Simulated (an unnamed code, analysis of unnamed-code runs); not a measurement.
# Migration in BaZrO3 (I4/mcm): H transfer from O to O, charge +1, part 2 of 2

How high is the barrier when H changes place in BaZrO3 (I4/mcm)? The case: H transfer from O to O, charge +1, in a cell of 20 host atoms with 1 H put in.

unnamed code; plane-wave PAW DFT, PBEsol; nudged elastic band between two relaxed defect structures at fixed charge in a uniform background.

So far: Set-up; Relaxation of the start point, charge +1; Relaxation of the end point, charge +1.

### 4. Nudged elastic band, charge +1

3 movable images are laid between the ends on a pair-potential path, which keeps atoms from colliding in the first guess. Each image feels the true force across the path and a spring force along it. The highest image is set to climb to the top of the path.

This step: plane-wave PAW DFT, PBEsol; nudged elastic band between two relaxed defect structures at fixed charge in a uniform background.

Input file qp1_c20k8s.neb/input.yaml:

```yaml
crystal:
  lattice:
    - [5.89717351, 0.0, 0.0]
    - [0.0, 5.89717351, 0.0]
    - [0.0, 0.0, 8.38025348]
  atoms:
    - { symbol: Ba, position: [-0.00412627, 0.50187789, 0.23858845] }
    - { symbol: Ba, position: [0.49755986, 0.00355611, 0.76722259] }
    - { symbol: Ba, position: [-0.00412878, 0.5018728, 0.76092214] }
    - { symbol: Ba, position: [0.49755917, 0.00354798, 0.23228653] }
    - { symbol: Zr, position: [-0.0019856, 0.0034398, -0.0002433] }
    - { symbol: Zr, position: [0.4881358, 0.52725381, 0.49975641] }
    - { symbol: Zr, position: [0.02124896, -0.00585895, 0.49975645] }
    - { symbol: Zr, position: [0.49744222, 0.50400717, -0.00024387] }
    - { symbol: O, position: [0.00209707, 0.00507048, 0.748097] }
    - { symbol: O, position: [0.49904787, 0.50810634, 0.25141894] }
    - { symbol: O, position: [0.00210046, 0.00504748, 0.25141905] }
    - { symbol: O, position: [0.49905951, 0.50808312, 0.74809756] }
    - { symbol: O, position: [0.19854966, 0.70455214, 0.4997639] }
    - { symbol: O, position: [0.73757076, 0.24356355, -0.0002331] }
    - { symbol: O, position: [0.25816569, 0.76415991, -0.00024809] }
    - { symbol: O, position: [0.77404864, 0.28004887, 0.49975099] }
    - { symbol: O, position: [0.29732421, 0.21182188, 0.49975404] }
    - { symbol: O, position: [0.75914933, 0.74352288, -0.00024329] }
    - { symbol: O, position: [0.23753572, 0.26513689, -0.00023731] }
    - { symbol: O, position: [0.70584607, 0.80329453, 0.4997624] }
    - { symbol: H, position: [0.65503204, 0.16108411, 0.4997458] }
total_charge: 1
basis:
  ecutwfc: 420
  xc_grid: 2
hamiltonian:
  xc: pbesol
kpoints:
  mp_grid: { grid: [2, 2, 2], shift: [0.5, 0.5, 0.5] }
scf:
  occupations: { method: fixed }
  max_iter: 150
output:
  forces: true
neb:
  images: 3
  f_tol: 0.04
  climbing: true
  initial_path: idpp
  max_iterations: 45
  order_check: false
  final_atoms:
    - { symbol: Ba, position: [0.00046417, 0.50205188, 0.24216566] }
    - { symbol: Ba, position: [0.50157959, 0.00087198, 0.77568078] }
    - { symbol: Ba, position: [0.00048351, 0.50204095, 0.7573447] }
    - { symbol: Ba, position: [0.50155238, 0.00089804, 0.22385222] }
    - { symbol: Zr, position: [-0.00019604, 0.00334882, -0.00024297] }
    - { symbol: Zr, position: [0.50336434, 0.52471258, 0.49975778] }
    - { symbol: Zr, position: [-0.02202737, -0.00076094, 0.49976236] }
    - { symbol: Zr, position: [0.49917164, 0.50266341, -0.00024791] }
    - { symbol: O, position: [-0.00516572, 0.00586922, 0.748332] }
    - { symbol: O, position: [0.49678927, 0.50784178, 0.25117907] }
    - { symbol: O, position: [-0.00518268, 0.00583419, 0.2511752] }
    - { symbol: O, position: [0.49675478, 0.50782231, 0.74832704] }
    - { symbol: O, position: [0.20063065, 0.71422895, 0.49975436] }
    - { symbol: O, position: [0.73901493, 0.24434226, -0.0002368] }
    - { symbol: O, position: [0.25816906, 0.76352441, -0.00023441] }
    - { symbol: O, position: [0.78835158, 0.30189025, 0.49975916] }
    - { symbol: O, position: [0.29781228, 0.20488588, 0.49967853] }
    - { symbol: O, position: [0.75557082, 0.74698527, -0.00024733] }
    - { symbol: O, position: [0.2414909, 0.26103845, -0.00023048] }
    - { symbol: O, position: [0.68569457, 0.81693188, 0.49976069] }
    - { symbol: H, position: [0.41579376, 0.08749134, 0.49981498] }
```

Started as:

```console
dft run input.yaml --threads 32 --pin off --max-ram 84787MiB --backend cuda --events-out ev --progress --plain --runs-dir out --max-vram 78GiB
```

Numbers of over 12 decimals in the logs are rounded to 6 here.

Log:

```text
[...]
Warning: neb: disabling space-group detection — the band's intermediate images generally break the endpoint symmetry, so no spatial operation reduces the k-mesh or symmetrises the density, except that a semilocal band can use its path's symmetry ahead of [...]
[...]
parallel-image band execution: 3 concurrent image workers
NEB image 0
[...]
Crystal: 21 atoms, lattice volume = 291.437 Å³
Basis set: ecut = 420 eV, 5649 PW (Γ), exchange–correlation on 80×80×120 points (8 copies of the dense FFT grid, shifted against one another)
Bands: 101, of which v1, the nominal top of the filled ones, is band 80 counted from 1 (79 counted from 0)
Symmetry: 1 space group operations
k-points: 4 of 8 (time reversal used)
[...]
SCF iter   1: F=—  HF=-46759.125850 eV  |F-HF|=—  |Δ(HF+E_count)|=         —  Δρ=6.71e-3  dr2=1.39e-1  ethr=1.77e-3  ⟨swp⟩=5.5  Hψ=1402  notcnv=0  defer=68
[...]
SCF iter   2: F=—  HF=-46759.094067 eV  |F-HF|=—  |Δ(HF+E_count)|=   3.18e-2  Δρ=2.94e-3  dr2=1.63e-2  ethr=8.66e-5  ⟨swp⟩=3.0  Hψ=684  notcnv=0  defer=76
[...]
SCF iter   8: F=-46759.090728 eV  HF=-46759.090728 eV  |F-HF|=8.05e-9  |Δ(HF+E_count)|=   2.96e-7  Δρ=4.28e-6  dr2=5.53e-8  ethr=6.25e-11  ⟨swp⟩=4.0  Hψ=1764  notcnv=0
SCF 1 converged in 8 iterations: F = -46759.090728 eV  dr2 = 5.53e-8
[...]
SCF 2 converged in 9 iterations: F = -46759.007025 eV  dr2 = 4.42e-8
[...]
SCF 4 converged in 9 iterations: F = -46757.480248 eV  dr2 = 6.81e-8
[...]
SCF 6 converged in 9 iterations: F = -46758.498975 eV  dr2 = 1.66e-8
[...]
SCF 8 converged in 9 iterations: F = -46758.615356 eV  dr2 = 1.41e-8
[...]
SCF 10 converged in 10 iterations: F = -46758.429665 eV  dr2 = 8.33e-8
[...]
SCF 12 converged in 9 iterations: F = -46758.618636 eV  dr2 = 3.86e-8
[...]
SCF 14 converged in 9 iterations: F = -46758.817626 eV  dr2 = 2.07e-8
[...]
SCF 16 converged in 9 iterations: F = -46758.773852 eV  dr2 = 6.70e-9
[...]
SCF 18 converged in 8 iterations: F = -46758.945028 eV  dr2 = 2.97e-8
[...]
SCF 20 converged in 8 iterations: F = -46758.956056 eV  dr2 = 2.01e-8
[...]
SCF 22 converged in 8 iterations: F = -46758.786054 eV  dr2 = 8.57e-8
[...]
SCF 24 converged in 7 iterations: F = -46758.995598 eV  dr2 = 2.24e-8
[...]
SCF 26 converged in 7 iterations: F = -46758.964035 eV  dr2 = 2.58e-8
[...]
SCF 28 converged in 7 iterations: F = -46758.782986 eV  dr2 = 2.75e-8
[...]
SCF 30 converged in 7 iterations: F = -46759.007716 eV  dr2 = 7.74e-8
[...]
SCF 32 converged in 7 iterations: F = -46758.966416 eV  dr2 = 3.16e-8
[...]
SCF 34 converged in 8 iterations: F = -46758.780834 eV  dr2 = 1.88e-8
[...]
SCF 36 converged in 7 iterations: F = -46759.009487 eV  dr2 = 5.35e-9
[...]
SCF 38 converged in 6 iterations: F = -46758.964259 eV  dr2 = 1.81e-8
[...]
SCF 40 converged in 6 iterations: F = -46758.782969 eV  dr2 = 2.79e-8
[...]
SCF 42 converged in 5 iterations: F = -46759.009377 eV  dr2 = 4.29e-8
[...]
SCF 44 converged in 6 iterations: F = -46758.964806 eV  dr2 = 1.10e-8
[...]
SCF 46 converged in 6 iterations: F = -46758.783079 eV  dr2 = 4.66e-8
[...]
SCF converged after 6 iterations
[...]
this run last wrote the band of iteration 15 to <dir>
--- NEB band (5 images, 15 band iterations, 358 SCF iterations) ---
  forward barrier  = 0.307649 eV
  backward barrier = 0.223946 eV
  climbing image's point = of an order that was not read
  energies are F+E_penalty+E_count in eV, relative to image 0
  image     s (Å)  Δ vs image 0  max|band force component| (eV/Å)
      0    0.0000      0.000000                                 —
      1    0.4776      0.080475                          1.142e-2
  *   2    0.9554      0.307649                          2.923e-2
      3    1.5164      0.126622                          2.623e-2
      4    2.0776      0.083703                                 —
  climbing-image geometry (image 2):
  cell:  # Å, volume = 291.4372 Å³
    - [5.89717351, 0.0, 0.0]
    - [0.0, 5.89717351, 0.0]
    - [0.0, 0.0, 8.38025348]
  atoms:
    - { symbol: Ba, position: [-0.006716, 0.507479, 0.240494] }
    - { symbol: Ba, position: [0.501569, 0.004681, 0.769308] }
    - { symbol: Ba, position: [-0.006801, 0.507601, 0.759053] }
    - { symbol: Ba, position: [0.501338, 0.004835, 0.230348] }
    - { symbol: Zr, position: [-8.596364240470409e-5, 0.007841, -0.000280] }
    - { symbol: Zr, position: [0.493616, 0.530929, 0.499716] }
    - { symbol: Zr, position: [0.002317, -0.003377, 0.499712] }
    - { symbol: Zr, position: [0.496287, 0.506340, -0.000264] }
    - { symbol: O, position: [0.002602, 0.013583, 0.747643] }
    - { symbol: O, position: [0.494502, 0.512384, 0.250673] }
    - { symbol: O, position: [0.004129, 0.014193, 0.251911] }
    - { symbol: O, position: [0.496044, 0.512985, 0.748834] }
    - { symbol: O, position: [0.204416, 0.709718, 0.499995] }
    - { symbol: O, position: [0.739032, 0.248117, 2.1789047130259044e-5] }
    - { symbol: O, position: [0.254112, 0.764069, -0.000436] }
    - { symbol: O, position: [0.727849, 0.237206, 0.499561] }
    - { symbol: O, position: [0.316378, 0.193697, 0.500192] }
    - { symbol: O, position: [0.758411, 0.748190, 0.000163] }
    - { symbol: O, position: [0.241377, 0.264303, -0.000778] }
    - { symbol: O, position: [0.739808, 0.761984, 0.499164] }
    - { symbol: H, position: [0.523491, 0.177092, 0.499866] }
```

Run time: 14 s. Hardware: 1 × NVIDIA GB200 with 32 threads of Arm Neoverse V2, shared host; peak memory 1.3 GiB.

Reading the cycles: dr2 is the Hartree energy of the density residual (eV), the measure of convergence; HF is the Harris–Foulkes estimate of the energy, which meets the free energy F at convergence.

The path, image by image:

```tsv
image	path (Å)	energy (eV)	H21: x, y, z (Å)
0	0.000	0.0000	3.863, 0.950, 4.188
1	0.478	0.0805	3.513, 1.017, 4.188
2	0.955	0.3076	3.087, 1.044, 4.189
3	1.516	0.1266	2.749, 0.868, 4.189
4	2.078	0.0837	2.452, 0.516, 4.189
```

Read from the output:

* free energy: -46758.7831 eV
* barrier forward: 0.3076 eV
* barrier backward: 0.2239 eV
* end less start: 0.08370 eV
* hop length: 1.476 Å

Track of the atom that was set to move:

```tsv
image	x (Å)	y (Å)	z (Å)	nearest neighbour	distance (Å)
0	3.863	0.95	4.188	O	0.992
1	3.513	1.017	4.188	O	1.011
2	3.087	1.044	4.189	O	1.225
3	2.749	0.868	4.189	O	0.995
4	2.452	0.516	4.189	O	0.982
```

The band met its tolerance of 0.04 eV/Å after 15 iterations, with image 2 on top (the start counts as 0). H21, which moves farthest between the ends, has 1 O at 0.99 Å nearest at the start and 2 O at 1.23 to 1.26 Å at the top.

### 5. What came out

```yaml
barrier_forward: 0.31 eV
barrier_backward: 0.22 eV
end_less_start: 0.08 eV
hop_length: 1.48 Å
band_iterations_as_the_log_counts_them: 15
```

In words: The top of the band lies 0.31 eV above the start and 0.22 eV above the end. For hydrogen, zero-point energy and tunnelling change the rate much, so no rate follows from this barrier alone. The order of the top as a saddle was not checked for all atoms, so a bent path could be lower. No image-charge correction is applied; it largely cancels along a path if the charge stays localised alike. Limits: periodic copies of the defect are only 5.9 Å apart; spin–orbit coupling, which can matter with heavy atoms, is left out.

[Logs are printed without paths, hosts, clocks, repeated set-up lines and the standing remarks that a program may print on its own settings, such as how far it seeks lower states.]

[Hosts, paths, dates, database ids (printed as entryN), source tags and the programs' standing remarks are cut or masked in the printed files.]
